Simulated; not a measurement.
# Sr (Fm-3m): phonon-mediated transition temperature

What Tc do the phonons of Sr (Fm-3m) give, and how does it depend on μ*? The cell shown first is a relaxed one, from steps not shown here.

Main program and level: unnamed code; DFT PBE, scalar-relativistic, plane waves, PseudoDojo norm-conserving pseudopotentials, in the first sound run; inputs show where later runs differ.

## (1) The cell after earlier relaxation steps

It takes space group Fm-3m (No. 225, cubic). Conventional cell: a = 6.025 Å, b = 6.025 Å, c = 6.025 Å, α = 90.00°, β = 90.00°, γ = 90.00°. Nearest to Sr lie 12 Sr at 4.26 Å.

As a file:

```cif
data_structure
_symmetry_space_group_name_H-M 'P 1'
_symmetry_Int_Tables_number 1
_cell_length_a 4.2600
_cell_length_b 4.2600
_cell_length_c 4.2600
_cell_angle_alpha 60.000
_cell_angle_beta 60.000
_cell_angle_gamma 60.000
_cell_volume 54.67
loop_
_atom_site_label
_atom_site_type_symbol
_atom_site_fract_x
_atom_site_fract_y
_atom_site_fract_z
_atom_site_occupancy
Sr1 Sr 0.00000 0.00000 0.00000 1
```

## (2) Electron–phonon run: PseudoDojo files

The run that gives the couplings also evaluates McMillan's and Allen and Dynes's formulas and, where asked, the Eliashberg equations, over a range of μ*.

Input file input.yaml:

```yaml
crystal:
  lattice:
    - [0.0, 3.0123078869, 3.0123078869]
    - [3.0123078869, 0.0, 3.0123078869]
    - [3.0123078869, 3.0123078869, 0.0]
  atoms:
    - { symbol: Sr, position: [0.0, 0.0, 0.0] }
kpoints:
  mp_grid: { grid: [12, 12, 12] }
hamiltonian:
  xc: pbe
  pseudopotentials: { kind: nc, accuracy: standard }
scf:
  occupations: { method: methfessel_paxton, width: 0.2 }
output:
  eigenvalues: true
phonons:
  method: dfpt
  qmesh: [4, 4, 4]
  temperatures: { t_max: 1000, t_step: 50 }
  qpath:
    path:
      - [[0.0, 0.0, 0.0], [0.5, 0.0, 0.5], [0.625, 0.25, 0.625]]
      - [[0.375, 0.375, 0.75], [0.0, 0.0, 0.0], [0.5, 0.5, 0.5], [0.5, 0.25, 0.75], [0.5, 0.0, 0.5]]
    npoints: 6
  electrical_resistivity:
    mesh: [16, 16, 16]
    temperatures: [20.0, 50.0, 80.0, 100.0, 150.0, 200.0, 273.0, 300.0, 400.0, 500.0, 600.0, 800.0]
  superconductivity: { mesh: [16, 16, 16], eliashberg_equations: false }
```

On the command line:

```sh
dft run input.yaml --threads 16 --pin off --max-ram 92160MiB --backend cuda --events-out ev --progress --plain --runs-dir out --max-vram 78GiB
```

Numbers of over 12 decimals in the logs are rounded to 6 here.

Log:

```text
Engine: dft, aarch64-unknown-linux-gnu
Pseudopotentials: kind: nc
Pseudopotential: Sr, nc, valence charge 10, recommended cutoff 925.187132 eV (normal), Sr.nc.paw (PseudoDojo's, or run here from an input of PseudoDojo's; its table is named by hamiltonian.pseudopotentials.accuracy)
Functional definition: PBE
  parameter kappa = 0.804
  parameter beta = 0.066725
  exchange = pbe_x(kappa = kappa, mu = beta*pi^2/3)
  correlation = pbe_c(beta = beta)
[...]
Crystal: 1 atoms, lattice volume = 54.667 Å³
Basis set: ecut = 925.187132 eV, 3479 PW (Γ), exchange–correlation on 90×90×90 points (8 copies of the dense FFT grid, shifted against one another)
Bands: 9, of which v1, the nominal top of the filled ones, is band 5 counted from 1 (4 counted from 0)
Symmetry: 48 space group operations
k-points: 72 of 1728
Non-local potential: Sr, projectors of the file, l = 0: 2, l = 1: 2, l = 2: 2
Initial density: superposition of atomic densities (chi_scale 0.1, normalization cell)
Initial wavefunctions: pseudopotential atomic-orbital guess
[...]
Functional: x = pbe(κ = 0.804, μ = 0.219515), c = pbe(β = 0.066725)
SCF iter   1: F=—  HF=-931.537692 eV  |F-HF|=—  |Δ(HF+E_count)|=         —  Δρ=5.00e-3  dr2=1.83e-2  ethr=3.10e-3  ⟨swp⟩=6.1  Hψ=5604  notcnv=0
preconditioner: auto → none  [metal: Δε(μ)=0.015 eV  Ē_g=3.510 eV  σ=0.200 eV  W_gap=0.07  n_scr=8 (ndim 8)  ℏωp=7.1 eV  f_vac=0.000  D(μ)=1.40/eV (n_scr^D=14)  sad-step TF]
SCF iter   2: F=—  HF=-931.542038 eV  |F-HF|=—  |Δ(HF+E_count)|=   4.35e-3  S|Δr|=    0.00e0  Δρ=3.44e-3  dr2=1.02e-2  ethr=1.83e-4  ⟨swp⟩=1.1  Hψ=1230  notcnv=0
[...]
SCF iter   8: F=-931.544258 eV  HF=-931.544258 eV  |F-HF|=2.39e-12  |Δ(HF+E_count)|=  3.62e-10  S|Δr|=    0.00e0  Δρ=5.96e-8  dr2=3.98e-12  ethr=1.00e-12  ⟨swp⟩=7.8  Hψ=6493  notcnv=0
SCF 1 converged in 8 iterations: F = -931.544258 eV  dr2 = 3.98e-12
[...]
NSCF: frozen V_eff on 72 k-points, pencils in batches of 32, up to order 36
[...]
NSCF: frozen V_eff on 72 k-points
[...]
DFPT response loops at q = (0, 0, 0) (fractional): preconditioner auto → Kerker (q_TF=auto, 2.056 Å⁻¹) (partly filled bands, converged f_vac=0.000); β = 1.00, the filter's whole step (`scf.mixing.beta` (0.50) is not read by the response loops under this deck's `scf.mixing.preconditioner`; to damp them name `kerker` or `kerker_dos`, under which they read `scf.mixing.beta`, and type it under 1.00, their step now; both keys bind the ground state too); Anderson in place of MSR1; while a model of the screening serves, it and β = 1 on shorter waves in the place of filter and β
[...]
NSCF: frozen V_eff on 72 k-points
[...]
DFPT response loops at q = (0, 0, 0.25) (fractional): mixed as the last ones told, above
[...]
DFPT response loops at q = (0, 0, -0.5) (fractional): mixed as the last ones told, above
[...]
DFPT response loops at q = (0, 0.25, 0.25) (fractional): mixed as the last ones told, above
[...]
DFPT response loops at q = (0, 0.25, -0.5) (fractional): mixed as the last ones told, above
[...]
DFPT response loops at q = (0, 0.25, -0.25) (fractional): mixed as the last ones told, above
[...]
DFPT response loops at q = (0, -0.5, -0.5) (fractional): mixed as the last ones told, above
[...]
DFPT response loops at q = (0.25, -0.5, -0.25) (fractional): mixed as the last ones told, above
[...]
SCF iter   1: F=—  HF=-931.537692 eV  |F-HF|=—  |Δ(HF+E_count)|=         —  Δρ=5.00e-3  dr2=1.83e-2  ethr=3.10e-3  ⟨swp⟩=6.1  Hψ=5604  notcnv=0
SCF iter   2: F=—  HF=-931.542038 eV  |F-HF|=—  |Δ(HF+E_count)|=   4.35e-3  S|Δr|=    0.00e0  Δρ=3.44e-3  dr2=1.02e-2  ethr=1.83e-4  ⟨swp⟩=1.1  Hψ=1230  notcnv=0
SCF iter   3: F=—  HF=-931.544244 eV  |F-HF|=—  |Δ(HF+E_count)|=   2.21e-3  S|Δr|=    0.00e0  Δρ=8.91e-4  dr2=8.46e-4  ethr=1.02e-4  ⟨swp⟩=1.2  Hψ=672  notcnv=0
SCF iter   4: F=—  HF=-931.544260 eV  |F-HF|=—  |Δ(HF+E_count)|=   1.58e-5  S|Δr|=    0.00e0  Δρ=3.72e-4  dr2=4.65e-5  ethr=8.46e-6  ⟨swp⟩=1.9  Hψ=896  notcnv=0
SCF iter   5: F=—  HF=-931.544264 eV  |F-HF|=—  |Δ(HF+E_count)|=   3.76e-6  S|Δr|=    0.00e0  Δρ=5.34e-5  dr2=7.92e-7  ethr=4.65e-7  ⟨swp⟩=2.3  Hψ=1045  notcnv=0
SCF iter   6: F=—  HF=-931.544258 eV  |F-HF|=—  |Δ(HF+E_count)|=   5.32e-6  S|Δr|=    0.00e0  Δρ=5.09e-6  dr2=7.91e-9  ethr=7.92e-9  ⟨swp⟩=2.2  Hψ=1049  notcnv=0
[...]
SCF 2 converged in 8 iterations: F = -931.544258 eV  dr2 = 4.01e-12
[...]
SCF converged after 8 iterations
[...]
200.00      1.6089e1              no      1.6089e1      1.6089e1      1.6089e1        1.8866e1          1.5563e1
    273.00      2.0023e1              no      2.0023e1      2.0023e1      2.0023e1        2.4581e1          1.9467e1
    300.00      2.1302e1              no      2.1302e1      2.1302e1      2.1302e1        2.6558e1          2.0751e1
    400.00      2.5473e1              no      2.5473e1      2.5473e1      2.5473e1        3.3390e1          2.4981e1
    500.00      2.9059e1              no      2.9059e1      2.9059e1      2.9059e1        3.9700e1          2.8660e1
    600.00      3.2295e1              no      3.2295e1      3.2295e1      3.2295e1        4.5803e1          3.1995e1
    800.00      3.8160e1              no      3.8160e1      3.8160e1      3.8160e1        5.7816e1          3.8042e1
  mean free path at 20 K (of a tensor a third of its trace): 636 nm by what each carries, 417 by the Fermi surface alone
  Hall coefficient in a weak field at 20 K (a third of the trace): -8.412e-10 m³/C (as a tensor it moves by 42.6 % between the two finest meshes); by each state's relaxation time: -1.065e-9 m³/C; by a constant relaxation time: (none: it, or that of a finer mesh, parts from a neighbouring mesh's by over half of the finer one's)
  mean free path at 50 K (of a tensor a third of its trace): 82.8 nm by what each carries, 66.0 by the Fermi surface alone
  mean free path at 80 K (of a tensor a third of its trace): 46.4 nm by what each carries, 37.2 by the Fermi surface alone
  mean free path at 100 K (of a tensor a third of its trace): 37.9 nm by what each carries, 29.8 by the Fermi surface alone
  mean free path at 150 K (of a tensor a third of its trace): 28.2 nm by what each carries, 20.9 by the Fermi surface alone
  mean free path at 200 K (of a tensor a third of its trace): 23.8 nm by what each carries, 16.7 by the Fermi surface alone
  mean free path at 273 K (of a tensor a third of its trace): 20.3 nm by what each carries, 13.4 by the Fermi surface alone
  mean free path at 300 K (of a tensor a third of its trace): 19.4 nm by what each carries, 12.6 by the Fermi surface alone
  mean free path at 400 K (of a tensor a third of its trace): 16.9 nm by what each carries, 10.5 by the Fermi surface alone
  Hall coefficient in a weak field at 400 K (a third of the trace): 1.308e-9 m³/C (as a tensor it moves by 34.6 % between the two finest meshes); by each state's relaxation time: 1.256e-9 m³/C; by a constant relaxation time: (none: it, or that of a finer mesh, parts from a neighbouring mesh's by over half of the finer one's)
  mean free path at 500 K (of a tensor a third of its trace): 15.1 nm by what each carries, 9.24 by the Fermi surface alone
  Hall coefficient in a weak field at 500 K (a third of the trace): 1.264e-9 m³/C (as a tensor it moves by 28.2 % between the two finest meshes); by each state's relaxation time: 1.231e-9 m³/C; by a constant relaxation time: (none: it, or that of a finer mesh, parts from a neighbouring mesh's by over half of the finer one's)
  mean free path at 600 K (of a tensor a third of its trace): 13.6 nm by what each carries, 8.31 by the Fermi surface alone
  Hall coefficient in a weak field at 600 K (a third of the trace): 1.191e-9 m³/C (as a tensor it moves by 31.5 % between the two finest meshes); by each state's relaxation time: 1.170e-9 m³/C; by a constant relaxation time: (none: it, or that of a finer mesh, parts from a neighbouring mesh's by over half of the finer one's)
  mean free path at 800 K (of a tensor a third of its trace): 11.4 nm by what each carries, 7.03 by the Fermi surface alone
  Hall coefficient in a weak field at 800 K (a third of the trace): 1.050e-9 m³/C (as a tensor it moves by 31.6 % between the two finest meshes); by each state's relaxation time: 1.042e-9 m³/C; by a constant relaxation time: (none: it, or that of a finer mesh, parts from a neighbouring mesh's by over half of the finer one's)
  the resistivity times a path that all electrons share, by the Fermi surface of the deck's mesh alone (a third of the trace): 2.684e-15 Ω·m²
  not converged in the mesh (λ; λ_tr; the resistivity at 20 K by 2.22 %; the resistivity at 50 K by 19.37 %; the resistivity at 100 K by 9.62 %; the resistivity at 150 K by 22.99 %; the resistivity at 200 K by 27.26 %; the resistivity at 273 K by 28.16 %; the resistivity at 300 K by 27.85 %; the resistivity at 400 K by 25.46 %; the resistivity at 500 K by 22.94 %; the resistivity at 600 K by 19.65 %; the resistivity  [...]
  vibrations of 64 cells: unjudged by the run; compare a larger repeat
  the changes of the potential over all sites missed a rigid shift's by 0.00 % (the site terms' by 0.00 %)
  at the force constants' own smearing the fine mesh and the k-points of their solves give squared frequencies that differ by 0.8 % of the larger at the most, at (0, 0, 0.25)
--- Superconductivity: potentials and phonons of a 4×4×4 supercell ---
  pairing by harmonic phonons, in the closed forms alone; spin fluctuations are left out, and so is spin–orbit coupling
           mesh         λ    ħω_log (meV)  μ* declared at (meV)
       16×16×16    0.1545           6.581                8.446
          8×8×8    0.2027           7.323                8.693
          4×4×4   21.5476          10.331               10.339
  λ by the species' shares of the modes' patterns: Sr 0.1545
  transition temperature on the deck's mesh (K), isotropic and anisotropic, restricted to the Fermi surface (FSR) and over the full bandwidth (FBW), and the last with the density of states resolved in a narrower window:
        μ*   McMillan   Allen–Dynes      iso. FSR      iso. FBW    aniso. FSR    aniso. FBW  narrow window
      0.08      0.000         0.000             -             -             -             -              -
      0.10      0.000         0.000             -             -             -             -              -
      0.12      0.000         0.000             -             -             -             -              -
      0.13      0.000         0.000             -             -             -             -              -
      0.14      0.000         0.000             -             -             -             -              -
      0.16          -             -             -             -             -             -              -
      0.20          -             -             -             -             -             -              -
  not judged without the Eliashberg equations: between neighbouring meshes, the two finest first, λ moves by 31.18 % and 10531.32 %
  vibrations of 64 cells: unjudged by the run; compare a larger repeat
  the changes of the potential over all sites missed a rigid shift's by 0.00 % (the site terms' by 0.00 %)
  at the force constants' own smearing the fine mesh and the k-points of their solves give squared frequencies that differ by 0.8 % of the larger at the most, at (0, 0, 0.25)
```

Wall time 26 s (1 × NVIDIA GB200 with 16 threads of Arm Neoverse V2, shared host); peak memory 3.5 GiB.

Numbers from this step:

| Item | Value |
| --- | --- |
| volume per atom | 54.67 Å³/atom |
| metallic on mesh | yes |
| gap on the k-mesh | 0 eV |
| zero point energy | 0.01279 eV/cell |
| share of imaginary modes in the plain interpolation between solved wavevectors | 0 |
| highest frequency, solved or plainly interpolated | 103.2 cm⁻¹ |
| Debye temperature (second moment) | 133 K |
| resistivity at 300 K | 21.3 μΩ cm |
| coupling constant λ | 0.1545 |
| density of states at the Fermi level | 1.269 states/eV a spin and cell |
| log mean phonon energy ħω_log | 6.581 meV |
| transport coupling constant λ_tr | 0.2212, 0.2212, 0.2212 (xx, yy, zz) |
| Drude plasma energy | 2.467, 2.467, 2.467 eV (xx, yy, zz) |
| resistivity times mean free path | 26.84, 26.84, 26.84 × 10⁻¹⁶ Ω m² (xx, yy, zz) |
| second-moment phonon energy ħω₂ | 8.446 meV |
| coupling λ by branch | 0.0517, 0.0216, 0.0812 (branches by rank of frequency) |

An empty cell: under 1 mK by a formula, or no transition down to the floor of the Eliashberg search. Transition temperatures:

| μ* | McMillan Tc (K) | Allen–Dynes Tc (K) |
| --- | --- | --- |
| 0.08 | - | - |
| 0.1 | - | - |
| 0.12 | - | - |
| 0.13 | - | - |
| 0.14 | - | - |
| 0.16 | - | - |
| 0.2 | - | - |

## (3) Electron–phonon run: finite displacements

Finite displacements in a supercell are the other road to force constants and couplings; here with the base functional.

This step: DFT PBE, scalar-relativistic, plane waves, PAW; PAW set soft_1.

input.yaml: that of step 2 with these lines changed.

```diff
@@ -2,5 +2,5 @@
   lattice:
-    - [0.0, 3.0123078869, 3.0123078869]
-    - [3.0123078869, 0.0, 3.0123078869]
-    - [3.0123078869, 3.0123078869, 0.0]
+    - [0.0, 3.010505936, 3.010505936]
+    - [3.010505936, 0.0, 3.010505936]
+    - [3.010505936, 3.010505936, 0.0]
   atoms:
@@ -11,3 +11,3 @@
   xc: pbe
-  pseudopotentials: { kind: nc, accuracy: standard }
+  pseudopotentials: { kind: paw, paw: { folder: soft_1 } }
 scf:
@@ -17,4 +17,4 @@
 phonons:
-  method: dfpt
-  qmesh: [4, 4, 4]
+  method: fd
+  supercell: [4, 4, 4]
   temperatures: { t_max: 1000, t_step: 50 }
```

Log:

```text
[...]
Crystal: 64 atoms, lattice volume = 3492.436 Å³
Basis set: ecut = 420 eV, 68465 PW (Γ), exchange–correlation on 240×240×240 points (8 copies of the dense FFT grid, shifted against one another)
Bands: 576, of which v1, the nominal top of the filled ones, is band 320 counted from 1 (319 counted from 0)
Symmetry: 3072 space group operations
k-points: 4 of 27
[...]
SCF iter   1: F=—  HF=-226831.433401 eV  |F-HF|=—  |Δ(HF+E_count)|=         —  Δρ=2.96e-8  dr2=1.28e-11  ethr=1.00e-12  ⟨swp⟩=3.0  Hψ=5419  notcnv=0
[...]
SCF iter   2: F=-226831.433401 eV  HF=-226831.433401 eV  |F-HF|=2.91e-11  |Δ(HF+E_count)|=  1.46e-10  S|Δr|=    0.00e0  Δρ=1.53e-8  dr2=3.57e-12  ethr=1.00e-12  ⟨swp⟩=3.0  Hψ=4846  notcnv=0
SCF 1 converged in 2 iterations: F = -226831.433401 eV  dr2 = 3.57e-12
[...]
Symmetry: 8 space group operations
k-points: 6 of 27 (time reversal used)
[...]
iter 1 solved again at ethr=5.92e-9 eV; its pass at ethr=3.10e-3 eV (dr2=3.79e-5 eV) is discarded
[...]
SCF iter   7: F=-226831.433396 eV  HF=-226831.433396 eV  |F-HF|=1.16e-10  |Δ(HF+E_count)|=   1.11e-9  S|Δr|=    0.00e0  Δρ=5.57e-9  dr2=1.73e-12  ethr=1.00e-12  ⟨swp⟩=7.2  Hψ=12095  notcnv=0
SCF 2 converged in 7 iterations: F = -226831.433396 eV  dr2 = 1.73e-12
[...]
Crystal: 1 atoms, lattice volume = 54.569 Å³
Basis set: ecut = 420 eV, 1067 PW (Γ), exchange–correlation on 60×60×60 points (8 copies of the dense FFT grid, shifted against one another)
Bands: 9, of which v1, the nominal top of the filled ones, is band 5 counted from 1 (4 counted from 0)
[...]
SCF iter   1: F=—  HF=-3544.234545 eV  |F-HF|=—  |Δ(HF+E_count)|=         —  Δρ=5.24e-3  dr2=1.86e-2  ethr=3.10e-3  ⟨swp⟩=6.2  Hψ=5771  notcnv=0
[...]
SCF iter   7: F=—  HF=-3544.241147 eV  |F-HF|=—  |Δ(HF+E_count)|=  7.70e-10  S|Δr|=    0.00e0  Δρ=5.73e-7  dr2=2.77e-10  ethr=3.82e-11  ⟨swp⟩=2.5  Hψ=1088  notcnv=0
[...]
SCF 3 converged in 8 iterations: F = -3544.241147 eV  dr2 = 4.29e-12
[...]
SCF converged after 2 iterations
[...]
200.00      1.6235e1              no      1.6235e1      1.6235e1      1.6235e1        1.8999e1          1.5690e1
    273.00      2.0231e1              no      2.0231e1      2.0231e1      2.0231e1        2.4797e1          1.9650e1
    300.00      2.1532e1              no      2.1532e1      2.1532e1      2.1532e1        2.6806e1          2.0954e1
    400.00      2.5765e1              no      2.5765e1      2.5765e1      2.5765e1        3.3754e1          2.5238e1
    500.00      2.9392e1              no      2.9392e1      2.9392e1      2.9392e1        4.0176e1          2.8948e1
    600.00      3.2653e1              no      3.2653e1      3.2653e1      3.2653e1        4.6380e1          3.2302e1
    800.00      3.8540e1              no      3.8540e1      3.8540e1      3.8540e1        5.8584e1          3.8357e1
[...]
vibrations of 64 cells: unjudged by the run; compare a larger repeat
[...]
--- Superconductivity: potentials and phonons of a 4×4×4 supercell ---
[...]
mesh         λ    ħω_log (meV)  μ* declared at (meV)
       16×16×16    0.1486           6.583                8.445
          8×8×8    0.1901           7.211                8.621
          4×4×4   21.4302          10.359               10.366
  λ by the species' shares of the modes' patterns: Sr 0.1486
[...]
0.08      0.000         0.000             -             -             -             -              -
      0.10      0.000         0.000             -             -             -             -              -
      0.12      0.000         0.000             -             -             -             -              -
      0.13      0.000         0.000             -             -             -             -              -
      0.14          -             -             -             -             -             -              -
      0.16          -             -             -             -             -             -              -
      0.20          -             -             -             -             -             -              -
[...]
vibrations of 64 cells: unjudged by the run; compare a larger repeat
[...]
```

Elapsed: 23 s, on 1 × NVIDIA GB200 with 16 threads; peak memory 4.9 GiB; 2.5 min of CPU time.

This step gave:

```
volume per atom                                   : 54.57 Å³/atom
zero point energy                                 : 0.01282 eV/cell
highest frequency, solved or plainly interpolated : 103.5 cm⁻¹
resistivity at 300 K                              : 21.53 μΩ cm
coupling constant λ                               : 0.1486
density of states at the Fermi level              : 1.186 states/eV a spin and cell
log mean phonon energy ħω_log                     : 6.583 meV
transport coupling constant λ_tr                  : 0.2088, 0.2088, 0.2088 (xx, yy, zz)
Drude plasma energy                               : 2.441, 2.441, 2.441 eV (xx, yy, zz)
resistivity times mean free path                  : 27.4, 27.4, 27.4 × 10⁻¹⁶ Ω m² (xx, yy, zz)
second-moment phonon energy ħω₂                   : 8.445 meV
coupling λ by branch                              : 0.0505, 0.0211, 0.077 (branches by rank of frequency)
```

An empty cell: under 1 mK by a formula, or no transition down to the floor of the Eliashberg search. Transition temperatures:

| μ* | McMillan Tc (K) | Allen–Dynes Tc (K) |
| --- | --- | --- |
| 0.08 | - | - |
| 0.1 | - | - |
| 0.12 | - | - |
| 0.13 | - | - |
| 0.14 | - | - |
| 0.16 | - | - |
| 0.2 | - | - |

(Part 1 of 2 ends here.)

[Logs are printed without paths, hosts, clocks, repeated set-up lines and the standing remarks that a program may print on its own settings, such as how far it seeks lower states.]

[Hosts, paths, dates, database ids (printed as entryN), source tags and the programs' standing remarks are cut or masked in the printed files.]
